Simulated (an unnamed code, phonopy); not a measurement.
## GaSb: free energy at 0 K against volume, fitted and tested on a withheld row

The database entry behind the starting cell differs from later determinations by our own check (about 0.4 % long), so it need not match the best structure at ambient conditions.

System: GaSb, 1 Ga and 1 Sb in the cell, space group F-43m. From the study “GaSb (F-43m): phonons against volume”.

Method: DFT PBE, scalar-relativistic, plane waves, PAW (unnamed code). Settings shared by all rows: cutoff 420 eV. This functional closes the gap of a crystal that is a semiconductor, so the runs use smearing; on a Γ-centred mesh partly filled states at the band edge can then soften the optical modes and make the results hang on the k-mesh, which was not tested here.

The table, with one value held back:

| volume (Å³/atom) | free energy at 0 K (meV/atom) |
| --- | --- |
| 29.091 | 5.15 |
| 29.541 | 1.66 |
| 29.991 | ? |
| 30.441 | 0.71 |
| 30.891 | 2.93 |
| 31.491 | 8.35 |

**Question.** Choose a law, fit it, and give the withheld free energy at 0 K (volume = 29.991 Å³/atom).

**Law.** Energy against volume follows the Birch–Murnaghan form, which is a polynomial in the Eulerian strain: second order (which fixes B′ at 4), a parabola in t = (V/30.441)^(−2/3) − 1. In symbols, E = c0 + c1 t + c2 t², with free energy at 0 K in meV/atom.

**Fit.** Least squares on 5 rows gives c0 = 0.70889, c1 = -137.252 and c2 = 9169.12.

| volume (Å³/atom) | t | computed | fit | computed − fit |
| --- | --- | --- | --- | --- |
| 29.091 | 0.030703 | 5.15 | 5.138 | 0.012 |
| 29.541 | 0.020209 | 1.66 | 1.680 | -0.020 |
| 30.441 | 0 | 0.71 | 0.709 | 0.001 |
| 30.891 | -0.0097353 | 2.93 | 2.914 | 0.016 |
| 31.491 | -0.022354 | 8.35 | 8.359 | -0.009 |

The slope vanishes at t = 0.007484, so the minimum lies at V = 30.441 × (1 + t)^(−3/2) = 30.1 Å³/atom. There B = V d²E/dV² = (4/9)(1 + t)² (d²E/dt²) / V = 44 GPa.

**Prediction.** At volume = 29.991 Å³/atom, t = 0.0099782, so the law predicts 0.252 meV/atom. The computed value is 0.24 meV/atom, 0.012 below the prediction. The row lies between fitted rows, so this is an interpolation. The miss is about equal to the rms residual of the fit, 0.013.

Wall times in the study that this comes from, which may hold more runs than are used here (unnamed code, PBE, GaSb, 2 atoms, cutoff 420 eV), all on 4 threads of Arm Neoverse V2, shared host:

| run | k-mesh | q-mesh | runs | wall time |
| --- | --- | --- | --- | --- |
| SCF | 6×6×6 | – | 1 | 0.48 s |
| cell relaxation | 12×12×12 | – | 2 | 3.7 to 9.9 s each |
| DFPT phonons | 12×12×12 | 4×4×4 | 6 | 5.2 to 5.9 min each |
| SCF | 12×12×12 | – | 5 | 1.3 to 1.6 s each |

[Hosts, paths, dates, database ids (printed as entryN), source tags and the programs' standing remarks are cut or masked in the printed files.]

[A step with changed settings may run another functional than the one named; its input shows which.]
